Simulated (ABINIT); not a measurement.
# RbCdF3 (Pm-3m): G0W0 with ABINIT, start to end, part 2 of 3

Aim: the G0W0 gap of RbCdF3 (Pm-3m) on LDA, step by step.

ABINIT 10.8.3; LDA and many-body steps on it, plane waves. Known limits of the many-body steps: not at the basis limit; d shell near the gap, gap tends to lie low; no spin-orbit coupling; coarse k mesh.

So far. Step 2 (Ground state): The gap is indirect, with the least direct gap 1.54 eV higher.

## 3. Bands along the symmetry lines

Level of this step: DFT, LDA, plane waves, norm-conserving pseudopotentials (ABINIT).

The cheap functional maps the bands first; the places of the edges decide which points the dearer methods must see.

run.abi

```
acell 3*1.0 Angstrom
rprim 
  4.424980730000 0.000000000000 0.000000000000
  0.000000000000 4.424980730000 0.000000000000
  0.000000000000 0.000000000000 4.424980730000
ntypat 3
znucl 37 48 9
natom 5
typat 1 2 3 3 3
xred 
  0.000000000000 0.000000000000 0.000000000000
  0.500000000000 0.500000000000 0.500000000000
  0.000000000000 0.500000000000 0.500000000000
  0.500000000000 0.000000000000 0.500000000000
  0.500000000000 0.500000000000 0.000000000000
pp_dirpath "pseudos"
pseudos "Rb.upf, Cd.upf, F.upf"
ecut 47
iscf -2
irdden 1
kptopt 0
nkpt 50
kpt 
  0.00000000 0.00000000 0.00000000
  0.00000000 0.06250000 0.00000000
  0.00000000 0.12500000 0.00000000
  0.00000000 0.18750000 0.00000000
  0.00000000 0.25000000 0.00000000
  0.00000000 0.31250000 0.00000000
  0.00000000 0.37500000 0.00000000
  0.00000000 0.43750000 0.00000000
  0.00000000 0.50000000 0.00000000
  0.06250000 0.50000000 0.00000000
  0.12500000 0.50000000 0.00000000
  0.18750000 0.50000000 0.00000000
  0.25000000 0.50000000 0.00000000
  0.31250000 0.50000000 0.00000000
  0.37500000 0.50000000 0.00000000
  0.43750000 0.50000000 0.00000000
  0.50000000 0.50000000 0.00000000
  0.43750000 0.43750000 0.00000000
  0.37500000 0.37500000 0.00000000
  0.31250000 0.31250000 0.00000000
  0.25000000 0.25000000 0.00000000
  0.18750000 0.18750000 0.00000000
  0.12500000 0.12500000 0.00000000
  0.06250000 0.06250000 0.00000000
  0.00000000 0.00000000 0.00000000
  0.06250000 0.06250000 0.06250000
  0.12500000 0.12500000 0.12500000
  0.18750000 0.18750000 0.18750000
  0.25000000 0.25000000 0.25000000
  0.31250000 0.31250000 0.31250000
  0.37500000 0.37500000 0.37500000
  0.43750000 0.43750000 0.43750000
  0.50000000 0.50000000 0.50000000
  0.43750000 0.50000000 0.43750000
  0.37500000 0.50000000 0.37500000
  0.31250000 0.50000000 0.31250000
  0.25000000 0.50000000 0.25000000
  0.18750000 0.50000000 0.18750000
  0.12500000 0.50000000 0.12500000
  0.06250000 0.50000000 0.06250000
  0.00000000 0.50000000 0.00000000
  0.50000000 0.50000000 0.50000000
  0.50000000 0.50000000 0.43750000
  0.50000000 0.50000000 0.37500000
  0.50000000 0.50000000 0.31250000
  0.50000000 0.50000000 0.25000000
  0.50000000 0.50000000 0.18750000
  0.50000000 0.50000000 0.12500000
  0.50000000 0.50000000 0.06250000
  0.50000000 0.50000000 0.00000000
istwfk *1
nband 32
nbdbuf 2
tolwfr 1e-08
nstep 40
prtwf 0
prtvol 0
indata_prefix "in"
outdata_prefix "out"
tmpdata_prefix "tmp"
```

Started as:

```console
> OMP_NUM_THREADS=1 mpirun -n 8 abinit run.abi > log
```

Numbers of over 12 decimals in the logs are rounded to 6 here.

Log:

```text
.Version 10.8.3 of ABINIT. v10.8.2 released Aug 2026.

 Symmetries : space group Pm -3 m (#221); Bravais cP (primitive cubic)
[... echo of the input left out ...]
== DATASET  1 ==================================================================
-   mpi_nproc: 8, omp_nthreads: 1 (-1 if OMP is not activated)

--- !DatasetInfo
iteration_state: {dtset: 1, }
dimensions: {natom: 5, nkpt: 50, mband: 32, nsppol: 1, nspinor: 1, nspden: 1, mpw: 9048, }
cutoff_energies: {ecut:  47.0, pawecutdg:  -1.0, }
electrons: {nelect:   5.00000000E+01, charge:   0.00000000E+00, occopt:   1.00000000E+00, tsmear:   1.00000000E-02, }

 Real(R)+Recip(G) space primitive vectors, cartesian coordinates (Bohr,Bohr^-1):
 R(1)=  8.3620017  0.0000000  0.0000000  G(1)=  0.1195886  0.0000000  0.0000000
 R(2)=  0.0000000  8.3620017  0.0000000  G(2)=  0.0000000  0.1195886  0.0000000
 R(3)=  0.0000000  0.0000000  8.3620017  G(3)=  0.0000000  0.0000000  0.1195886
 Unit cell volume ucvol=  5.8469685E+02 bohr^3
 Angles (23,13,12)=  9.00000000E+01  9.00000000E+01  9.00000000E+01 degrees

 getcut: wavevector=  0.0000  0.0000  0.0000  ngfft=  54  54  54
         ecut(hartree)=     47.000   => boxcut(ratio)=   2.09252

--- Pseudopotential description ------------------------------------------------
- Rb Generated using ONCVPSP code by D. R. Hamann
- 37.00000   9.00000  180309                  znucl, zion, pspdat
12 -1012 2 -1 2226                            pspcod,pspxc,lmax,lloc,mmax
     nproj     2     2     2
  pspatm : epsatm=   34.43095479
         --- l  ekb(1:nproj) -->
             0    9.016699   -0.508289
             1    3.217695   -0.387021
             2    1.152608   -1.054299
 pspatm: atomic psp has been read  and splines computed

- Cd Generated using ONCVPSP code by D. R. Hamann
- 48.00000  20.00000  180309                  znucl, zion, pspdat
12 -1012 2 -1 1336                            pspcod,pspxc,lmax,lloc,mmax
     nproj     2     2     2
  pspatm : epsatm=   23.37058476
         --- l  ekb(1:nproj) -->
[...]
pspatm: atomic psp has been read  and splines computed

- F Generated using ONCVPSP code by D. R. Hamann
-  9.00000   7.00000  201202                  znucl, zion, pspdat
12 -1012 2 -1 824                             pspcod,pspxc,lmax,lloc,mmax
     nproj     2     2     1
  pspatm : epsatm=    4.94580260
         --- l  ekb(1:nproj) -->
[...]
2   -2.364936
 pspatm: atomic psp has been read  and splines computed

--------------------------------------------------------------------------------

================================================================================
 prteigrs : about to open file out_EIG
 Non-SCF case, kpt    1 (  0.00000  0.00000  0.00000), residuals and eigenvalues=
  8.33E-09  1.89E-09  2.81E-09  4.98E-09  8.14E-09  3.76E-09  1.80E-09  7.85E-09
[...]
Non-SCF case, kpt   49 (  0.50000  0.50000  0.06250), residuals and eigenvalues=
[...]
4.2162E-01  4.2162E-01
 Non-SCF case, kpt   50 (  0.50000  0.50000  0.00000), residuals and eigenvalues=
[...]
-4.6497E-02 -4.2586E-02 -4.2586E-02 -3.3608E-02 -3.3608E-02 -2.3249E-02
  2.3156E-02  2.6573E-01  3.5002E-01  3.5002E-01  3.5102E-01  4.1889E-01
  4.1889E-01  4.3183E-01

--- !ResultsGS
iteration_state: {dtset: 1, }
comment   : Summary of ground state results
lattice_vectors:
- [  8.3620017,   0.0000000,   0.0000000, ]
- [  0.0000000,   8.3620017,   0.0000000, ]
- [  0.0000000,   0.0000000,   8.3620017, ]
lattice_lengths: [   8.36200,    8.36200,    8.36200, ]
lattice_angles: [ 90.000,  90.000,  90.000, ] # degrees, (23, 13, 12)
lattice_volume:   5.8469685E+02
convergence: {deltae:  0.000E+00, res2:  0.000E+00, residm:  9.993E-09, diffor:  0.000E+00, }
etotal    :  -2.76313028E+02
entropy   :   0.00000000E+00
fermie    :   2.32120446E-02
cartesian_stress_tensor: null
pressure_GPa: null
xred      :
- [  0.0000E+00,   0.0000E+00,   0.0000E+00, Rb]
- [  5.0000E-01,   5.0000E-01,   5.0000E-01, Cd]
- [  0.0000E+00,   5.0000E-01,   5.0000E-01,  F]
- [  5.0000E-01,   0.0000E+00,   5.0000E-01,  F]
- [  5.0000E-01,   5.0000E-01,   0.0000E+00,  F]
cartesian_forces: null
force_length_stats: {min: null, max: null, mean: null, }

 Integrated electronic density in atomic spheres:
 ------------------------------------------------
 Atom  Sphere_radius  Integrated_density
[...]
================================================================================

 ----iterations are completed or convergence reached----

 Mean square residual over all n,k,spin=   54.666E-10; max=  99.927E-10
 reduced coordinates (array xred) for    5 atoms
[...]
0.500000000000      0.000000000000      0.500000000000
       0.500000000000      0.500000000000      0.000000000000

 cartesian coordinates (angstrom) at end:
    1      0.000000     0.000000     0.000000
    2      2.212490     2.212490     2.212490
    3      0.000000     2.212490     2.212490
    4      2.212490     0.000000     2.212490
    5      2.212490     2.212490     0.000000
 length scales=  1.889726125908  1.889726125908  1.889726125908 bohr
              =  1.000000000000  1.000000000000  1.000000000000 angstroms
 prteigrs : about to open file out_EIG
 Eigenvalues (hartree) for nkpt=  50  k points:
 kpt#   1, nband= 32, wtk=  1.00000, kpt=  0.0000  0.0000  0.0000 (reduced coord)
[...]
kpt#   2, nband= 32, wtk=  1.00000, kpt=  0.0000  0.0625  0.0000 (reduced coord)
[...]
kpt#   3, nband= 32, wtk=  1.00000, kpt=  0.0000  0.1250  0.0000 (reduced coord)
[...]
kpt#  49, nband= 32, wtk=  1.00000, kpt=  0.5000  0.5000  0.0625 (reduced coord)
[...]
kpt#  50, nband= 32, wtk=  1.00000, kpt=  0.5000  0.5000  0.0000 (reduced coord)
[...]
-0.08702   -0.08683   -0.04650   -0.04259   -0.04259   -0.03361   -0.03361   -0.02325
   0.02316    0.26573    0.35002    0.35002    0.35102    0.41889    0.41889    0.43183

== END DATASET(S) ==============================================================
================================================================================

 -outvars: echo values of variables after computation  --------
            nband          32
             nkpt          50
          spgroup         221
 [... the other variables as echoed above ...]

 Calculation completed.
```

It took 85 s on 8 MPI ranks of Arm Neoverse V1, shared host; peak memory 0.8 GiB; 11 min of CPU time.

Numbers from this step:

| Property | Result |
| --- | --- |
| gap | 2.920 eV |
| k of the valence top | 0.5, 0.5, 0.5 |
| k of the conduction bottom | 0, 0, 0 |
| least direct gap | 4.460 eV |

The gap is 2.920 eV, as in the run before at this level.

Electronic bands along the path, in eV, zero at the top of the highest filled band:

```tsv
point	band 22	band 23	band 24	band 25	band 26	band 27	band 28	band 29
Γ	-1.67	-1.54	-1.54	-1.54	2.92	7.97	7.97	8.71
halfway	-1.66	-1.66	-1.51	-1.51	3.93	7.94	8.36	9.31
X	-1.69	-1.69	-1.44	-1.44	5.48	6.95	8.80	10.00
halfway	-1.62	-1.49	-1.38	-0.66	5.92	7.55	9.26	9.49
M	-1.55	-1.55	-1.26	0.00	6.60	8.89	8.89	8.92
halfway	-1.60	-1.54	-1.54	-1.03	4.68	8.25	8.78	9.30
Γ	-1.67	-1.54	-1.54	-1.54	2.92	7.97	7.97	8.71
halfway	-1.68	-1.46	-1.06	-1.06	5.24	8.76	8.76	9.06
R	-1.25	-1.25	0.00	0.00	7.41	7.41	7.41	8.42
halfway	-1.45	-1.36	-1.12	-0.52	6.26	7.79	8.66	9.83
X	-1.69	-1.69	-1.44	-1.44	5.48	6.95	8.80	10.00
jump to R	-1.25	-1.25	0.00	0.00	7.41	7.41	7.41	8.42
halfway	-1.43	-1.26	-0.95	0.00	6.86	8.02	8.02	9.54
M	-1.55	-1.55	-1.26	0.00	6.60	8.89	8.89	8.92
```

## 4. Empty states on the mesh, 2×2×2 mesh, 90 bands

The sums over transitions need many empty states on a uniform mesh; this step solves for them.

run.abi

```
acell 3*1.0 Angstrom
rprim 
  4.424980730000 0.000000000000 0.000000000000
  0.000000000000 4.424980730000 0.000000000000
  0.000000000000 0.000000000000 4.424980730000
ntypat 3
znucl 37 48 9
natom 5
typat 1 2 3 3 3
xred 
  0.000000000000 0.000000000000 0.000000000000
  0.500000000000 0.500000000000 0.500000000000
  0.000000000000 0.500000000000 0.500000000000
  0.500000000000 0.000000000000 0.500000000000
  0.500000000000 0.500000000000 0.000000000000
pp_dirpath "pseudos"
pseudos "Rb.upf, Cd.upf, F.upf"
ecut 47
ngkpt 2 2 2
nshiftk 1
shiftk 0 0 0
kptopt 1
chksymbreak 0
iscf -2
irdden 1
istwfk *1
nband 90
nbdbuf 8
tolwfr 1e-09
nstep 60
prtvol 0
indata_prefix "in"
outdata_prefix "out"
tmpdata_prefix "tmp"
```

Log:

```text
.Version 10.8.3 of ABINIT. v10.8.2 released Aug 2026.

 Symmetries : space group Pm -3 m (#221); Bravais cP (primitive cubic)
[... echo of the input left out ...]
== DATASET  1 ==================================================================
-   mpi_nproc: 8, omp_nthreads: 1 (-1 if OMP is not activated)
-    --> not optimal distribution: autoparal keyword recommended in input file <--

--- !DatasetInfo
iteration_state: {dtset: 1, }
dimensions: {natom: 5, nkpt: 4, mband: 90, nsppol: 1, nspinor: 1, nspden: 1, mpw: 9045, }
cutoff_energies: {ecut:  47.0, pawecutdg:  -1.0, }
electrons: {nelect:   5.00000000E+01, charge:   0.00000000E+00, occopt:   1.00000000E+00, tsmear:   1.00000000E-02, }

 Real(R)+Recip(G) space primitive vectors, cartesian coordinates (Bohr,Bohr^-1):
 R(1)=  8.3620017  0.0000000  0.0000000  G(1)=  0.1195886  0.0000000  0.0000000
 R(2)=  0.0000000  8.3620017  0.0000000  G(2)=  0.0000000  0.1195886  0.0000000
 R(3)=  0.0000000  0.0000000  8.3620017  G(3)=  0.0000000  0.0000000  0.1195886
 Unit cell volume ucvol=  5.8469685E+02 bohr^3
 Angles (23,13,12)=  9.00000000E+01  9.00000000E+01  9.00000000E+01 degrees

 getcut: wavevector=  0.0000  0.0000  0.0000  ngfft=  54  54  54
         ecut(hartree)=     47.000   => boxcut(ratio)=   2.09252

--- Pseudopotential description ------------------------------------------------
- Rb Generated using ONCVPSP code by D. R. Hamann
- 37.00000   9.00000  180309                  znucl, zion, pspdat
12 -1012 2 -1 2226                            pspcod,pspxc,lmax,lloc,mmax
     nproj     2     2     2
  pspatm : epsatm=   34.43095479
         --- l  ekb(1:nproj) -->
             0    9.016699   -0.508289
             1    3.217695   -0.387021
             2    1.152608   -1.054299
 pspatm: atomic psp has been read  and splines computed

- Cd Generated using ONCVPSP code by D. R. Hamann
- 48.00000  20.00000  180309                  znucl, zion, pspdat
12 -1012 2 -1 1336                            pspcod,pspxc,lmax,lloc,mmax
     nproj     2     2     2
  pspatm : epsatm=   23.37058476
         --- l  ekb(1:nproj) -->
[...]
pspatm: atomic psp has been read  and splines computed

- F Generated using ONCVPSP code by D. R. Hamann
-  9.00000   7.00000  201202                  znucl, zion, pspdat
12 -1012 2 -1 824                             pspcod,pspxc,lmax,lloc,mmax
     nproj     2     2     1
  pspatm : epsatm=    4.94580260
         --- l  ekb(1:nproj) -->
[...]
2   -2.364936
 pspatm: atomic psp has been read  and splines computed

--------------------------------------------------------------------------------

================================================================================
 prteigrs : about to open file out_EIG
 Non-SCF case, kpt    1 (  0.00000  0.00000  0.00000), residuals and eigenvalues=
  4.15E-10  3.07E-10  8.29E-10  9.52E-10  5.76E-10  5.58E-10  4.56E-10  8.17E-10
  3.58E-10  5.04E-10  4.95E-10  4.13E-10  3.43E-10  7.61E-10  3.24E-10  6.62E-10
  7.11E-10  4.13E-10  6.74E-10  2.47E-10  1.91E-10  5.30E-10  1.71E-10  2.91E-10
[...]
6.89E-05  2.34E-05
 -3.6053E+00 -2.1791E+00 -2.1791E+00 -2.1791E+00 -8.4611E-01 -7.2335E-01
 -7.1303E-01 -7.1303E-01 -2.6149E-01 -2.6149E-01 -2.6149E-01 -1.5999E-01
 -1.5999E-01 -1.5999E-01 -1.4431E-01 -1.4431E-01 -9.5823E-02 -9.5823E-02
[...]
1.5141E+00  1.5141E+00  1.5141E+00  1.5364E+00  1.5364E+00  1.5364E+00
  1.5525E+00  1.5525E+00  1.5525E+00  1.6114E+00  1.6114E+00  1.6114E+00
 prteigrs : prtvol=0 or 1, do not print more k-points.

--- !ResultsGS
iteration_state: {dtset: 1, }
comment   : Summary of ground state results
lattice_vectors:
- [  8.3620017,   0.0000000,   0.0000000, ]
- [  0.0000000,   8.3620017,   0.0000000, ]
- [  0.0000000,   0.0000000,   8.3620017, ]
lattice_lengths: [   8.36200,    8.36200,    8.36200, ]
lattice_angles: [ 90.000,  90.000,  90.000, ] # degrees, (23, 13, 12)
lattice_volume:   5.8469685E+02
convergence: {deltae:  0.000E+00, res2:  0.000E+00, residm:  9.981E-10, diffor:  0.000E+00, }
etotal    :  -2.76313028E+02
entropy   :   0.00000000E+00
fermie    :   2.32120446E-02
cartesian_stress_tensor: null
pressure_GPa: null
xred      :
- [  0.0000E+00,   0.0000E+00,   0.0000E+00, Rb]
- [  5.0000E-01,   5.0000E-01,   5.0000E-01, Cd]
- [  0.0000E+00,   5.0000E-01,   5.0000E-01,  F]
- [  5.0000E-01,   0.0000E+00,   5.0000E-01,  F]
- [  5.0000E-01,   5.0000E-01,   0.0000E+00,  F]
cartesian_forces: null
force_length_stats: {min: null, max: null, mean: null, }

 Integrated electronic density in atomic spheres:
 ------------------------------------------------
 Atom  Sphere_radius  Integrated_density
[...]
================================================================================

 ----iterations are completed or convergence reached----

 Mean square residual over all n,k,spin=   49.339E-11; max=  99.813E-11
 reduced coordinates (array xred) for    5 atoms
[...]
0.500000000000      0.000000000000      0.500000000000
       0.500000000000      0.500000000000      0.000000000000

 cartesian coordinates (angstrom) at end:
    1      0.000000     0.000000     0.000000
    2      2.212490     2.212490     2.212490
    3      0.000000     2.212490     2.212490
    4      2.212490     0.000000     2.212490
    5      2.212490     2.212490     0.000000
 length scales=  1.889726125908  1.889726125908  1.889726125908 bohr
              =  1.000000000000  1.000000000000  1.000000000000 angstroms
 prteigrs : about to open file out_EIG
 Eigenvalues (hartree) for nkpt=   4  k points:
 kpt#   1, nband= 90, wtk=  0.12500, kpt=  0.0000  0.0000  0.0000 (reduced coord)
[...]
1.37455    1.43107    1.43107    1.47139    1.47139    1.47139    1.51408    1.51408
   1.51408    1.53636    1.53636    1.53636    1.55245    1.55245    1.55245    1.61140
   1.61142    1.61142
 prteigrs : prtvol=0 or 1, do not print more k-points.

== END DATASET(S) ==============================================================
================================================================================

 -outvars: echo values of variables after computation  --------
            nband          90
             nkpt           4
          spgroup         221
 [... the other variables as echoed above ...]

 Calculation completed.
```

Run time: 39 s. Hardware: 8 MPI ranks; peak memory 0.63 GiB.

Numbers from this step:

- gap: 2.920 eV
- k of the valence top: 0.5, 0.5, 0.5
- k of the conduction bottom: 0, 0, 0
- least direct gap: 4.460 eV
- k points computed: 4
- lowest point of the top converged band, above the valence top: 40.76 eV

On this mesh the gap is 2.920 eV.

## 5. Screening, 2×2×2 mesh, 82 bands, screening to 106.1 eV

The RPA dielectric matrix is built and inverted for each q.

This step: RPA screening on LDA, plane waves, norm-conserving pseudopotentials.

Changes to run.abi since step 4:

```diff
@@ -23,10 +23,11 @@
 chksymbreak 0
-iscf -2
-irdden 1
 istwfk *1
-nband 90
-nbdbuf 8
-tolwfr 1e-09
-nstep 60
-prtvol 0
+occopt 1
+irdwfk 1
+optdriver 3
+nband 82
+ecuteps 3.9
+inclvkb 2
+awtr 1
+symchi 1
 indata_prefix "in"
```

Log:

```text
.Version 10.8.3 of ABINIT. v10.8.2 released Aug 2026.

 Symmetries : space group Pm -3 m (#221); Bravais cP (primitive cubic)
[... echo of the input left out ...]
== DATASET  1 ==================================================================
-   mpi_nproc: 8, omp_nthreads: 1 (-1 if OMP is not activated)

--- !DatasetInfo
iteration_state: {dtset: 1, }
dimensions: {natom: 5, nkpt: 4, mband: 82, nsppol: 1, nspinor: 1, nspden: 1, mpw: 9045, }
cutoff_energies: {ecut:  47.0, pawecutdg:  -1.0, }
electrons: {nelect:   5.00000000E+01, charge:   0.00000000E+00, occopt:   1.00000000E+00, tsmear:   1.00000000E-02, }

 SCREENING: Calculation of the susceptibility and dielectric matrices

 Based on a program developped by R.W. Godby, V. Olevano, G. Onida, and L. Reining.
 Incorporated in ABINIT by V. Olevano, G.-M. Rignanese, and M. Torrent.
.Using double precision arithmetic ; gwpc =  8

[... cell and pseudopotentials left out ...]
--------------------------------------------------------------------------------

 ==== K-mesh for the wavefunctions ====
 Number of points in the irreducible wedge :     4
[... list of points left out ...]
 Together with 48 symmetry operations and time-reversal symmetry
 yields     8 points in the full Brillouin Zone.

 ==== Q-mesh for the screening function ====
 Number of points in the irreducible wedge :     4
[... list of points left out ...]
 Together with 48 symmetry operations and time-reversal symmetry
 yields     8 points in the full Brillouin Zone.

 setmesh: FFT mesh size selected  =    36x   36x   36
          total number of points  =        46656

 vcoul_init : cutoff-mode = AUXILIARY_FUNCTION
 q-points for optical limit:   1
     1)      0.000010    0.000020    0.000030

- screening: taking advantage of time-reversal symmetry
- Maximum band index for partially occupied states nbvw = 25
- Remaining bands to be divided among processors   nbcw = 57
- Number of bands treated by each node ~7

 Number of electrons calculated from density =   50.0000; Expected =   50.0000
 average of density, n =  0.085514
 r_s =    1.4081
 omega_plasma =   28.2082 [eV]

 calculating chi0 at frequencies [eV] :
  1    0.000000E+00    0.000000E+00
  2    0.000000E+00    2.820819E+01

--------------------------------------------------------------------------------
  q-point number  1        q = ( 0.000000, 0.000000, 0.000000) [r.l.u.]
--------------------------------------------------------------------------------
[... chi0 elements left out ...]
 For q-point:  0.000010 0.000020 0.000030
  dielectric constant =   2.4187
  dielectric constant without local fields =   2.5735

  Average fulfillment of the sum rule on Im[epsilon] for q-point    1 :     35.38  [%]
[... wings left out ...]
  q-point number  2        q = ( 0.500000, 0.000000, 0.000000) [r.l.u.]
--------------------------------------------------------------------------------
[... chi0 elements left out ...]
  Average fulfillment of the sum rule on Im[epsilon] for q-point    2 :     42.97  [%]

 [... 2 further q-points ...]
```

Run time: 12 s. Hardware: 8 MPI ranks; peak memory 1.8 GiB; 96 s of CPU time.

This step gave:

```yaml
eps_infinity_with_local_fields_on_this_mesh_along_the_program_s_q_direction: 2.419
the_same_without_local_fields: 2.574
plasma_frequency: 28.21 eV
plane_waves_in_the_screening_matrix: 203
```

Local fields lower ε∞ by 6 %. On a Γ-centred mesh this coarse the value itself is usually too large, while a short band sum pulls it down.

(Part 2 of 3 ends here.)

[Paths, hosts, dates, memory and timing lines, banners, echoed tables and standing remarks are left out of the program output.]

[Logs are printed without paths, hosts, clocks, repeated set-up lines and the standing remarks that a program may print on its own settings, such as how far it seeks lower states.]

[Runs of the session that timed out or met a known fault of the program may be left out.]

[Hosts, paths, dates, database ids (printed as entryN), source tags and the programs' standing remarks are cut or masked in the printed files.]

[G0W0 gaps are taken among the corrected bands and points alone; a level outside them can change the order at an edge.]

[Where the unnamed code stands beside ABINIT at settings called matched, ABINIT's density can come from a denser mesh and the files from another edition; pairs whose starting gaps differed by over 0.03 eV were left out, so agreement reads better than it is.]
